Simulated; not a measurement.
# Rb2CdSe2O6: what the settings do to the optical spectrum

How far do the settings move the optical read-outs of Rb2CdSe2O6?

Calculated with an electronic-structure code; DFT, PBE, plane-wave PAW, default files, scalar-relativistic, independent-particle optical response without local fields.

## Step 1: Starting point

Symmetry: R-3m, No. 166, trigonal system. The conventional cell has a = 5.750 Å, b = 5.750 Å, c = 19.669 Å, α = 90.00°, β = 90.00°, γ = 120.00°. Nearest to Cd lie 6 O at 2.33 Å. Nearest to Rb lie 9 O at 2.97 to 3.12 Å. Se has 3 O at 1.69 Å nearest. Nearest to O lie 1 Se at 1.69 Å and 1 Cd at 2.33 Å and 3 Rb at 2.97 to 3.12 Å. Farther neighbours and most contacts between anions are not listed.

## Step 2: Spectrum

With the density converged, the vertical transitions are summed over the zone.

The input, input.yaml:

```yaml
crystal:
  lattice:
    - [2.87515, 1.6599686265, 6.5561666667]
    - [-2.87515, 1.6599686265, 6.5561666667]
    - [0.0, -3.3199372529, 6.5561666667]
  atoms:
    - { symbol: Cd, position: [0.0, 0.0, 0.0] }
    - { symbol: Rb, position: [0.1962333333, 0.1962333333, 0.1962333333] }
    - { symbol: Rb, position: [0.8037666667, 0.8037666667, 0.8037666667] }
    - { symbol: Se, position: [0.3730833333, 0.3730833333, 0.3730833333] }
    - { symbol: Se, position: [0.6269166667, 0.6269166667, 0.6269166667] }
    - { symbol: O, position: [0.25559, 0.25559, 0.71679] }
    - { symbol: O, position: [0.71679, 0.25559, 0.25559] }
    - { symbol: O, position: [0.25559, 0.71679, 0.25559] }
    - { symbol: O, position: [0.28321, 0.74441, 0.74441] }
    - { symbol: O, position: [0.74441, 0.74441, 0.28321] }
    - { symbol: O, position: [0.74441, 0.28321, 0.74441] }
kpoints:
  mp_grid: { grid: [5, 5, 5] }
scf:
  occupations: { method: fixed }
hamiltonian:
  xc: pbe
  pseudopotentials: { kind: paw }
output:
  optics:
    e_range: [0, 14]
    de: 0.05
    sigma: 0.15
    nscf_kmesh: { grid: [6, 6, 6] }
    bands: { spectra_wanted_up_to: 14 }
```

Launch:

```sh
dft run input.yaml --threads 4 --pin off --max-ram 8192MiB --backend cpu --events-out ev --progress --plain --runs-dir out
```

Numbers of over 12 decimals in the logs are rounded to 6 here.

What it wrote:

```text
[...]
Crystal: 11 atoms, lattice volume = 187.742 Å³
Basis set: ecut = 420 eV, 3717 PW (Γ)
Bands: 64, of which v1, the nominal top of the filled ones, is band 53 counted from 1 (52 counted from 0)
[...]
Space group: R-3m (ITA 166), of the structure as read, at distance tolerance 5.7e-5 Å
k-points: 19 of 125
[...]
preconditioner: auto → Resta (q_TF=auto, 2.480 Å⁻¹)  ε∞=3.7  [insulator: Δε(μ)=3.868 eV  Ē_g=14.611 eV  n_scr=46 (ndim 8)  ℏωp=23.9 eV  f_vac=0.059  ε∞_Penn≈3.7]
[...]
SCF 1 converged in 10 iterations: F = -29130.887973 eV  dr2 = 2.90e-12
[...]
SCF converged after 10 iterations
Free energy (F): -29130.887973 eV
[...]
Fermi energy:    5.815233 eV
[...]
(head of the table of spectra)
# eps_inf(xx yy zz) = 3.794415 3.794415 3.200724
# eps_inf_bands = all
# eps_inf_summed_bands(xx yy zz) = 3.675911 3.675911 3.071623
# eps_inf_completed(xx yy zz) = 3.794415 3.794415 3.200724
# k_sum = mesh_cells
# eps2_relative_error = 0.0007
# eps_inf_relative_error = 0.0039
# f_sum_n_eff(xx yy zz) = 49.124975 49.124975 47.566410 of n_electrons = 106.000000
# f_sum_n_eff_momentum_only(xx yy zz) = 49.229432 49.229432 47.639639
# n_bands = 112
# n_bands_set_by = photon_energy
# valid_up_to_ev = 23.654788
# evaluated_top_ev = 125.800000
# all_electron_strengths = true
# band_completion = completed
# lanczos_steps = 8
# wanted_up_to_ev = 14.000000
# change_inside_cells = 0.0003 (estimated)
```

Elapsed: 77 s, on 4 threads of Intel Xeon 6975P-C (Granite Rapids), shared host; peak memory 2.5 GiB.

Read-outs, printed or worked out from the files:

* electronic dielectric constant ε∞, mean over x, y and z (by symmetry where fewer were run): 3.597
* absorption onset, first axis (α over 10⁴ cm⁻¹, or the direct gap if that lies higher): 4.300 eV
* main peak of Im epsilon, first axis: 5.201 eV
* least direct gap on the mesh: 4.120 eV
* bands summed: 112
* spectra valid up to: 23.65 eV
* program's estimate of the k-sum error in Im epsilon: 0.07 %
* electrons in the f-sum: 49.12

The Im ε has structure finer than the step of the table below, so its rows give means over 0.5 eV, whole bins alone (the curve runs from 0 to 14 eV). Peaks (eV: height): E ∥ x or y 5.20: 5.30, 7.25: 4.91, 8.85: 3.64, 11.40: 2.82; E ∥ z 5.95: 3.14, 7.25: 1.98, 7.95: 2.71, 9.55: 4.77, 11.50: 3.43.

The Im ε by photon energy; means over each step:

```
photon energy (eV)  E ∥ x or y   E ∥ z
               3.5           0       0
               4.0     0.00598  0.0384
               4.5       0.861   0.269
               5.0        3.40   0.774
               5.5        4.12    2.10
               6.0        2.91    2.60
               6.5        3.60    1.72
               7.0        4.12    1.56
               7.5        3.61    1.60
               8.0        2.33    2.24
               8.5        2.88    1.19
               9.0        3.33    1.95
               9.5        2.47    4.27
              10.0        2.52    4.52
              10.5        2.44    2.99
              11.0        2.64    3.01
              11.5        2.70    3.11
              12.0        1.83    2.01
              12.5        1.42    1.85
              13.0        1.25    1.53
              13.5        1.27    1.17
```

## Step 3: Functional LDA

Another local or semilocal functional on the same cell shows how much of the result is the choice of functional.

This step: DFT, LDA, plane-wave PAW, default files, scalar-relativistic, independent-particle optical response without local fields.

Edit input.yaml of step 2 so:

```diff
@@ -22,3 +22,3 @@
 hamiltonian:
-  xc: pbe
+  xc: lda
   pseudopotentials: { kind: paw }
```

What it wrote:

```text
[...]
Crystal: 11 atoms, lattice volume = 187.742 Å³
Basis set: ecut = 420 eV, 3717 PW (Γ)
Bands: 64, of which v1, the nominal top of the filled ones, is band 53 counted from 1 (52 counted from 0)
[...]
k-points: 19 of 125
[...]
SCF 1 converged in 11 iterations: F = -28556.549915 eV  dr2 = 6.56e-12
[...]
SCF converged after 11 iterations
Free energy (F): -28556.549915 eV
[...]
Fermi energy:    5.422226 eV
[...]
(head of the table of spectra)
# eps_inf(xx yy zz) = 3.919284 3.919284 3.307623
# eps_inf_bands = all
# eps_inf_summed_bands(xx yy zz) = 3.800407 3.800407 3.177762
# eps_inf_completed(xx yy zz) = 3.919284 3.919284 3.307623
# k_sum = mesh_cells
# eps2_relative_error = 0.0007
# eps_inf_relative_error = 0.0039
# f_sum_n_eff(xx yy zz) = 49.172085 49.172085 47.575856 of n_electrons = 106.000000
# f_sum_n_eff_momentum_only(xx yy zz) = 49.472409 49.472409 47.856238
# n_bands = 112
# n_bands_set_by = photon_energy
# valid_up_to_ev = 23.448436
# evaluated_top_ev = 125.350000
# all_electron_strengths = true
# band_completion = completed
# lanczos_steps = 8
# wanted_up_to_ev = 14.000000
# change_inside_cells = 0.0003 (estimated)
```

Wall time 76 s (4 threads); peak memory 2.4 GiB; 4.3 min of CPU time.

This step gave:

| Quantity | Value |
| --- | --- |
| electronic dielectric constant ε∞, mean over x, y and z (by symmetry where fewer were run) | 3.715 |
| absorption onset, first axis (α over 10⁴ cm⁻¹, or the direct gap if that lies higher) | 4.165 eV |
| main peak of Im epsilon, first axis | 5.077 eV |
| least direct gap on the mesh | 3.893 eV |
| spectra valid up to | 23.45 eV |
| electrons in the f-sum | 49.17 |

The Im ε, E ∥ x or y has structure finer than the step of the table below, so its rows give means over 0.5 eV, whole bins alone (the curve runs from 0 to 14 eV). Peaks (eV: height): base run 5.20: 5.30, 7.25: 4.91, 8.85: 3.64, 11.40: 2.82; functional LDA 5.10: 5.40, 7.15: 4.92, 8.75: 3.87, 11.20: 2.98.

The runs together, line E ∥ x or y. The Im ε, E ∥ x or y by photon energy; means over each step:

```
photon energy (eV)  base run  functional LDA
               3.5         0          1.8e-5
               4.0   0.00598          0.0546
               4.5     0.861            1.30
               5.0      3.40            4.32
               5.5      4.12            3.95
               6.0      2.91            3.00
               6.5      3.60            3.76
               7.0      4.12            4.35
               7.5      3.61            3.30
               8.0      2.33            2.62
               8.5      2.88            3.15
               9.0      3.33            3.27
               9.5      2.47            2.72
              10.0      2.52            2.40
              10.5      2.44            2.66
              11.0      2.64            2.84
              11.5      2.70            2.44
              12.0      1.83            1.63
              12.5      1.42            1.51
              13.0      1.25            1.32
              13.5      1.27            1.44
```

ε∞ goes from 3.60 to 3.72, the least direct gap goes from 4.12 to 3.89 eV, the onset goes from 4.30 to 4.16 eV and the main peak goes from 5.20 to 5.08 eV, at about the same cost.

## Step 4: Functional r2SCAN

The geometry of step 2 again, with the functional and the cutoff changed.

One rung up from the GGA: a meta-GGA.

This step: DFT, r2SCAN, plane-wave PAW, default files, scalar-relativistic, independent-particle optical response without local fields.

Edit input.yaml of step 3 so:

```diff
@@ -22,3 +22,3 @@
 hamiltonian:
-  xc: lda
+  xc: r2scan
   pseudopotentials: { kind: paw }
```

Total energies of two functionals don't compare. The cutoff isn't typed and follows the default for these files.

What it wrote:

```text
[...]
Crystal: 11 atoms, lattice volume = 187.742 Å³
Basis set: ecut = 500 eV, 4757 PW (Γ), exchange–correlation on 216×216×216 points (64 copies of the dense FFT grid, shifted against one another)
Bands: 64, of which v1, the nominal top of the filled ones, is band 53 counted from 1 (52 counted from 0)
[...]
k-points: 19 of 125
[...]
SCF 1 converged in 11 iterations: F = -29191.830485 eV  dr2 = 8.30e-12
[...]
SCF converged after 11 iterations
Free energy (F): -29191.830485 eV
[...]
Fermi energy:    5.447871 eV
[...]
(head of the table of spectra)
# eps_inf(xx yy zz) = 3.502293 3.502293 2.984709
# eps_inf_bands = all
# eps_inf_summed_bands(xx yy zz) = 3.384176 3.384176 2.856004
# eps_inf_completed(xx yy zz) = 3.502293 3.502293 2.984709
# k_sum = mesh_cells
# eps2_relative_error = 0.0007
# eps_inf_relative_error = 0.0042
# f_sum_n_eff(xx yy zz) = 50.820563 50.820563 49.115348 of n_electrons = 106.000000
# f_sum_n_eff_momentum_only(xx yy zz) = 46.679621 46.679621 45.052589
# n_bands = 111
# n_bands_set_by = photon_energy
# valid_up_to_ev = 24.662594
# evaluated_top_ev = 129.500000
# all_electron_strengths = true
# band_completion = completed
# lanczos_steps = 8
# wanted_up_to_ev = 14.000000
# change_inside_cells = 0.0003 (estimated)
```

It took 2.5 min on 4 threads; peak memory 3.1 GiB; 8.1 min of CPU time.

Numbers from this step:

- electronic dielectric constant ε∞, mean over x, y and z (by symmetry where fewer were run): 3.330
- absorption onset, first axis (α over 10⁴ cm⁻¹, or the direct gap if that lies higher): 4.806 eV
- main peak of Im epsilon, first axis: 5.731 eV
- least direct gap on the mesh: 4.806 eV
- bands summed: 111
- spectra valid up to: 24.66 eV
- electrons in the f-sum: 50.82

The Im ε, E ∥ x or y has structure finer than the step of the table below, so its rows give means over 0.5 eV, whole bins alone (the curve runs from 0 to 14 eV). Peaks (eV: height): base run 5.20: 5.30, 7.25: 4.91, 8.85: 3.64, 11.40: 2.82; functional r2SCAN 5.75: 4.87, 7.80: 4.37, 9.45: 3.23, 12.30: 2.66.

The runs together, line E ∥ x or y. Table of Im ε, E ∥ x or y by photon energy; means over each step:

```
photon energy (eV)  base run  functional r2SCAN
               3.5         0                  0
               4.0   0.00598                  0
               4.5     0.861             0.0167
               5.0      3.40              0.958
               5.5      4.12               3.00
               6.0      2.91               3.66
               6.5      3.60               2.56
               7.0      4.12               3.31
               7.5      3.61               3.84
               8.0      2.33               3.42
               8.5      2.88               2.04
               9.0      3.33               2.55
               9.5      2.47               3.11
              10.0      2.52               2.42
              10.5      2.44               2.26
              11.0      2.64               2.14
              11.5      2.70               2.50
              12.0      1.83               2.41
              12.5      1.42               2.32
              13.0      1.25               1.52
              13.5      1.27               1.31
```

ε∞ goes from 3.60 to 3.33, the least direct gap goes from 4.12 to 4.81 eV, the onset goes from 4.30 to 4.81 eV and the main peak goes from 5.20 to 5.73 eV, at 2.0 times the base run's time.

## Step 5: Static response with local fields, r2SCAN

A static field by perturbation theory: the induced potential is included, and the Born charges come with it.

This step: DFT, r2SCAN, plane-wave PAW, default files, scalar-relativistic, static field response by perturbation theory with local fields.

Edit input.yaml of step 4 so:

```diff
@@ -24,8 +24,2 @@
   pseudopotentials: { kind: paw }
-output:
-  optics:
-    e_range: [0, 14]
-    de: 0.05
-    sigma: 0.15
-    nscf_kmesh: { grid: [6, 6, 6] }
-    bands: { spectra_wanted_up_to: 14 }
+dielectric: {}
```

What it wrote:

```text
[...]
Crystal: 11 atoms, lattice volume = 187.742 Å³
Basis set: ecut = 500 eV, 4757 PW (Γ), exchange–correlation on 216×216×216 points (64 copies of the dense FFT grid, shifted against one another)
Bands: 64, of which v1, the nominal top of the filled ones, is band 53 counted from 1 (52 counted from 0)
[...]
k-points: 39 of 125 (irreducible under 2 space group operations, time reversal used)
[...]
SCF 1 converged in 11 iterations: F = -29191.830485 eV  dr2 = 8.65e-12
[...]
DFPT response loops at Γ: preconditioner auto → Resta (q_TF=auto, 2.480 Å⁻¹)  ε∞=3.7 (no band partly filled); β = 1.00, the filter's whole step (`scf.mixing.beta` (0.50) is not read by the response loops at its default; to damp them type it under 1.00, their step now; it binds the ground state too); Broyden in place of MSR1
SCF converged after 11 iterations
Free energy (F): -29191.830485 eV
[...]
Fermi energy:    5.447871 eV
[...]
ε∞ (high-frequency dielectric tensor):
[...]
```

Elapsed: 2.5 min, on 4 threads; peak memory 4.1 GiB.

Numbers from this step:

```
electronic dielectric constant ε∞, mean over x, y and z (by symmetry where fewer were run) : 3.024
```

ε∞ with local fields:

```
3.21 0.00 0.00
0.00 3.21 0.00
0.00 0.00 2.66
```

Diagonal elements. Born, by row:

```
atom  Z*xx (e)  Z*yy (e)  Z*zz (e)
 Cd1     2.876     2.876     1.862
 Rb2     1.247     1.247     1.425
 Rb3     1.247     1.247     1.425
 Se4     3.018     3.018     0.998
 Se5     3.018     3.018     0.998
  O6    -1.103    -2.699    -1.118
  O7      -2.3    -1.502    -1.118
  O8      -2.3    -1.502    -1.118
  O9      -2.3    -1.502    -1.118
 O10    -1.103    -2.699    -1.118
 O11      -2.3    -1.502    -1.118
```

The principal values of the ε∞ with local fields are 2.66, 3.21 and 3.21.

## Step 6: Cost and result

Missteps, static runs and runs along another axis are left out of this table.

Times are for 4 threads of Intel Xeon 6975P-C (Granite Rapids), shared host. The series side by side:

```
no.                run  electronic dielectric constant ε∞, mean over x, y and z (by symmetry where fewer were run)  least direct gap on the mesh (eV)  absorption onset, first axis (α over 10⁴ cm⁻¹, or the direct gap if that lies higher) (eV)  main peak of Im epsilon, first axis (eV)     time  memory (GiB)
  1           spectrum                                                                                       3.597                              4.120                                                                                       4.300                                     5.201     77 s           2.5
  2     functional LDA                                                                                       3.715                              3.893                                                                                       4.165                                     5.077     76 s           2.4
  3  functional r2SCAN                                                                                       3.330                              4.806                                                                                       4.806                                     5.731  2.5 min           3.1
```

## Step 7: What came out

```yaml
electronic_dielectric_constant_eps_infinity_mean_over_x_y_and_z_by_symmetry_where_fewer_were_run_independent_particles: 3.60
absorption_onset_first_axis_alpha_over_1e4_cm_minus1_or_the_direct_gap_if_that_lies_higher: 4.30 eV
main_peak_of_im_epsilon_first_axis: 5.20 eV
electronic_dielectric_constant_eps_infinity_mean_over_x_y_and_z_by_symmetry_where_fewer_were_run_static_response_with_local_fields_r2scan: 3.02
```

ε∞ moves most in “functional r2SCAN” (-7 %) and “functional LDA” (+3 %). The absorption coefficient passes 10⁴ cm⁻¹ at 4.30 eV, in the ultraviolet, so the visible is passed. Across the runs of step 6 the electronic dielectric constant ε∞, mean over x, y and z (by symmetry where fewer were run) runs from 3.33 (functional r2SCAN) to 3.72 (functional LDA), while the wall time spans a factor of 2.0. In the base spectrum excitons and phonon-assisted transitions are missing, and so are local fields; PBE gaps are as a rule too small, which pulls the onset down and ε∞ up. In the base run ε includes the program's bounded estimate of what the bands above those summed add.

[Logs are printed without paths, hosts, clocks, repeated set-up lines and the standing remarks that a program may print on its own settings, such as how far it seeks lower states.]

[Hosts, paths, dates, database ids (printed as entryN), source tags and the programs' standing remarks are cut or masked in the printed files.]
